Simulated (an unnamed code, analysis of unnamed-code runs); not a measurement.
# Ni_Cs in Cs2S (Pnma), charge 0, part 2 of 2

Aim: the structure, spin and electronic states of Ni_Cs in Cs2S (Pnma) with charge 0. The model is a cell of 192 host atoms with 1 Cs taken out and 1 Ni put in.

unnamed code; plane-wave PAW DFT, LDA+U (3 eV); relaxation and single points of a defect supercell.

So far: Starting point; Relaxing the atoms, LDA+U (3 eV).

In doubt: warnings of the run leave room for a lower electronic state (step 2), so energies may not be the lowest and differences between runs may mislead.

### 2. Relaxing the atoms, LDA+U (3 eV) (continued)

Level of this step: plane-wave PAW DFT, LDA+U; relaxation of all atoms of a defect supercell (unnamed code).

Relaxation path:

| step | energy less that of the first step (eV) | largest force component (eV/Å) |
| --- | --- | --- |
| 1 | 0.0000 | 0.6928 |
| 2 | -0.7815 | 0.9413 |
| 3 | -1.1109 | 1.1140 |
| 4 | -1.5372 | 1.2664 |
| 5 | -1.9997 | 1.2743 |
| 6 | -2.4445 | 0.8680 |
| 7 | -2.7887 | 0.7078 |
| 8 | -3.0648 | 0.7000 |
| 9 | -3.2063 | 0.7720 |
| 10 | -3.3951 | 0.2824 |
| 11 | -3.5514 | 0.1184 |
| 12 | -3.5954 | 0.0920 |
| 13 | -3.6010 | 0.0421 |
| 14 | -3.6066 | 0.0217 |
| 15 | -3.6072 | 0.0077 |

The atoms that moved most (Å, from the sites as typed, ahead of the random displacement):

| atom | dx | dy | dz | length |
| --- | --- | --- | --- | --- |
| Ni52 | -0.288 | -1.077 | -1.373 | 1.769 |
| S68 | -0.523 | -0.144 | 0.374 | 0.659 |
| Cs50 | 0.013 | -0.238 | -0.435 | 0.496 |
| S66 | 0.386 | 0.163 | -0.219 | 0.473 |
| Cs157 | -0.296 | -0.107 | 0.215 | 0.382 |
| S161 | -0.196 | 0.282 | -0.007 | 0.344 |
| Cs159 | -0.332 | -0.015 | 0.078 | 0.341 |
| S22 | 0.186 | -0.155 | 0.239 | 0.340 |

The largest force component ends at 0.0077 eV/Å, within the tolerance of 0.01 eV/Å. The energy fell by 3.61 eV, counted from the randomly displaced start.

Neighbours of Ni52 at the end:

| atom | distance (Å) |
| --- | --- |
| S68 | 2.125 |
| S66 | 2.132 |
| Cs50 | 3.145 |
| Cs64 | 3.258 |
| Cs14 | 3.304 |
| Cs58 | 4.143 |
| Cs145 | 4.306 |
| Cs3 | 4.448 |
| Cs157 | 4.483 |

### 3. Single point on the relaxed structure

This run also reports how far each state near the gap is spread, and the spin density at the nuclei.

q0_M1.point/input.yaml reads:

```yaml
crystal:
  checkpoint: "../q0_M1.relax_smeared.run"
  host: checkpoint
basis:
  ecutwfc: 420
  xc_grid: 2
hamiltonian:
  xc: lda
  hubbard:
    sites: [{ species: Ni, l: d, u_eff: 3.0 }]
    projectors: ortho-atomic
kpoints:
  mp_grid: { grid: [1, 1, 1] }
magnetization:
  spin_polarized: true
  initial_magnetization: 1
  spin_locking: { lock_magnetization: hard }
scf:
  occupations: { method: fermi_dirac, width: 0.01 }
  max_iter: 100
output:
  forces: true
  eigenvalues: true
  charged_corrections:
    epsilon: [4.33, 4.3, 4.49]
    static_epsilon: [10.42, 9.76, 9.45]
    defect_position: [0.444863, 0.680137, 0.337587]
  eigenstates: { localisation: true }
  populations: true
  efg: {}
  band_densities: [{ bands: [v1, v1] }, { bands: [c1, c1] }]
  write_density: true
  write_potential: true
  volumetric_format: npy
checkpoint:
  write: "../q0_M1.point.run"
  compress: false
  write_wavefunctions: false
  write_every: 100000
```

The run is started by

```bash
$ dft run input.yaml --threads 12 --pin off --max-ram 56524MiB --backend cuda --events-out ev --progress --plain --runs-dir out --max-vram 78GiB
```

Numbers of over 12 decimals in the logs are rounded to 6 here.

What it wrote:

```text
[...]
crystal.checkpoint: the structure is that of <dir>, a `relax` run, at its step 15: its result, under lda at a charge of 0 e; 192 atoms read, 1 with a starting moment; no density is read with it (check [...]
Cs: output.efg is read without spin–orbit coupling, which moves field gradients at and beside such atoms by some per cent and up to a factor of two; PAW files take it under magnetization.noncollinear  [...]
[...]
Crystal: 192 atoms, lattice volume = 6913.838 Å³
[...]
SCF iter   2: F=—  HF=-760815.924043 eV  |F-HF|=—  |Δ(HF+E_count)|=    2.88e1  Δρ=3.69e-2 (↑2.91e-2 ↓3.69e-2)  dr2=1.95e2  dr2_m=1.09e0  M=1.000 μB ∫|m|=1.039 μB  β_m=0.25  ethr=3.10e-3  ⟨swp⟩=13.0  H [...]
[...]
SCF 1 converged in 24 iterations: F = -760755.001713 eV  dr2 = 2.20e-8
[...]
SCF converged after 24 iterations
[...]
spilling = 0.013377 (of n_electrons = 1545.000000)
--- Band densities, each state counted as filled ---
[...]
```

It took 41 s on 1 × NVIDIA GB200 with 12 threads of Arm Neoverse V2, shared host; peak memory 5.4 GiB.

States next to the filling edge at the first k-point, on the run's own zero (eigenstates.tsv). The participation number counts the atoms that a state is spread over, of 192; bands count from 0.

| spin | band | energy (eV) | occupation | participation | largest share on | share |
| --- | --- | --- | --- | --- | --- | --- |
| down | 766 | 5.618 | 1.00 | 41.2 | S22 | 0.10 |
| down | 767 | 5.620 | 1.00 | 34.0 | S161 | 0.12 |
| down | 768 | 5.659 | 1.00 | 28.7 | S161 | 0.15 |
| down | 769 | 5.699 | 1.00 | 73.6 | S161 | 0.04 |
| down | 770 | 5.702 | 1.00 | 57.4 | S161 | 0.07 |
| down | 771 | 5.931 | 1.00 | 3.8 | Ni52 | 0.41 |
| down | 772 | 7.250 | 0.00 | 1.7 | Ni52 | 0.75 |
| down | 773 | 7.969 | 0.00 | 171.5 | Ni52 | 0.01 |
| down | 774 | 8.100 | 0.00 | 171.4 | Cs98 | 0.01 |
| down | 775 | 8.562 | 0.00 | 49.5 | Ni52 | 0.10 |
| down | 776 | 8.588 | 0.00 | 89.8 | Cs3 | 0.04 |
| up | 767 | 5.613 | 1.00 | 43.2 | S161 | 0.10 |
| up | 768 | 5.618 | 1.00 | 40.9 | S22 | 0.10 |
| up | 769 | 5.655 | 1.00 | 29.2 | S161 | 0.14 |
| up | 770 | 5.694 | 1.00 | 28.6 | Ni52 | 0.11 |
| up | 771 | 5.699 | 1.00 | 71.4 | S161 | 0.05 |
| up | 772 | 5.709 | 1.00 | 25.9 | Ni52 | 0.11 |
| up | 773 | 7.965 | 0.00 | 169.9 | Ni52 | 0.02 |
| up | 774 | 8.099 | 0.00 | 171.5 | Cs98 | 0.01 |
| up | 775 | 8.548 | 0.00 | 39.2 | Ni52 | 0.12 |
| up | 776 | 8.587 | 0.00 | 88.6 | Cs3 | 0.04 |
| up | 777 | 8.597 | 0.00 | 126.9 | Cs49 | 0.02 |

Under LDA+U (3 eV) at the zone centre alone, the highest filled state is spin down, spread over 4 of 192 atoms, and the lowest empty one, 1.32 eV above it, is spin down, spread over 2 of 192 atoms.

The largest moments in the atoms' spheres: Ni52 0.81, S68 0.04, S66 0.03, Cs157 0.00, Cs64 0.00, Cs14 0.00 μB.

Isotropic hyperfine couplings from the contact spin densities (Fermi contact term with core polarisation, no dipolar part), the largest:

| atom | isotope | distance from the centre (Å) | contact spin density (e/Å³) | A (MHz) |
| --- | --- | --- | --- | --- |
| Ni52 | 61Ni | 1.77 | -1.03 | 60.9 |
| Cs157 | 133Cs | 3.54 | 0.202 | 17.7 |
| Cs50 | 133Cs | 4.90 | -0.179 | -15.7 |
| Cs64 | 133Cs | 3.97 | -0.146 | -12.8 |
| Cs14 | 133Cs | 3.80 | -0.137 | -12.0 |
| Cs58 | 133Cs | 3.67 | 0.0807 | 7.1 |
| Cs63 | 133Cs | 6.50 | 0.0679 | 5.9 |
| Cs60 | 133Cs | 6.02 | 0.0228 | 2.0 |
| Cs56 | 133Cs | 4.25 | 0.0212 | 1.9 |
| Cs55 | 133Cs | 6.86 | 0.0120 | 1.1 |

From the caveats of place-levels on the LDA+U (3 eV) run of this state at the zone centre alone, each cut to its opening words:

- charge 0 (1 μB): its only k-point is the zone centre, where a defect's energies can be off by tenths of an eV or more
- charge 0 (1 μB): its displacements don't fall off away from the defect: farther atoms stand 0.04 Å off the host's places
- charge 0 (1 μB): flagged: stability check not made

### 4. What came out

| Item | Value |
| --- | --- |
| charge | 0 |
| total moment | 1.00 μB, locked in the input |
| energy gained in the first finished relaxation of this state as set up | 3.61 eV, from the randomly displaced start |
| largest displacement from the ideal sites | 1.77 Å |
| neighbours of Ni52 | S 2.13, S 2.13, Cs 3.14, Cs 3.26, Cs 3.30, Cs 4.14 Å |
| move of Ni52 off its site | 1.77 Å |
| highest filled state at the first k-point | spin down, spread over 4 of 192 atoms |
| lowest empty state at the first k-point | 1.32 eV above it, spin down, spread over 2 of 192 atoms |
| largest moment in an atom's sphere | 0.81 μB on Ni52 |
| largest contact hyperfine coupling | 61 MHz (61Ni, Ni52) |

What this shows: At charge 0 the cell relaxes by 3.61 eV from its start (a figure that depends in part on that start) in its first finished relaxation; after the last one (LDA+U (3 eV)) atoms stand up to 1.77 Å from the ideal sites; at the first k-point the highest filled state is spread over 4 of 192 atoms and the lowest empty one lies 1.32 eV above it. place-levels (LDA+U) holds charge 0 at 1 μB. The energy fell by 3.607 eV from the randomly displaced start; against the sites as typed, Ni52 ends farthest off, by 1.77 Å. Ni52 ends 1.77 Å from where it was put, so the defect's name tells the start alone. What this leaves open: the impurity's levels and spin depend on the U chosen (Ni d 3.0 eV); spin–orbit coupling, which can matter with heavy atoms, is left out.

[Logs are printed without paths, hosts, clocks, repeated set-up lines and the standing remarks that a program may print on its own settings, such as how far it seeks lower states.]

[Hosts, paths, dates, database ids (printed as entryN), source tags and the programs' standing remarks are cut or masked in the printed files.]

[A defect's name tells the site on which it was built; relaxed atoms can leave that site.]

[For some hosts the program warned that the k-mesh of the response run may be too coarse for force constants and the static dielectric constant; such warnings are not shown here.]
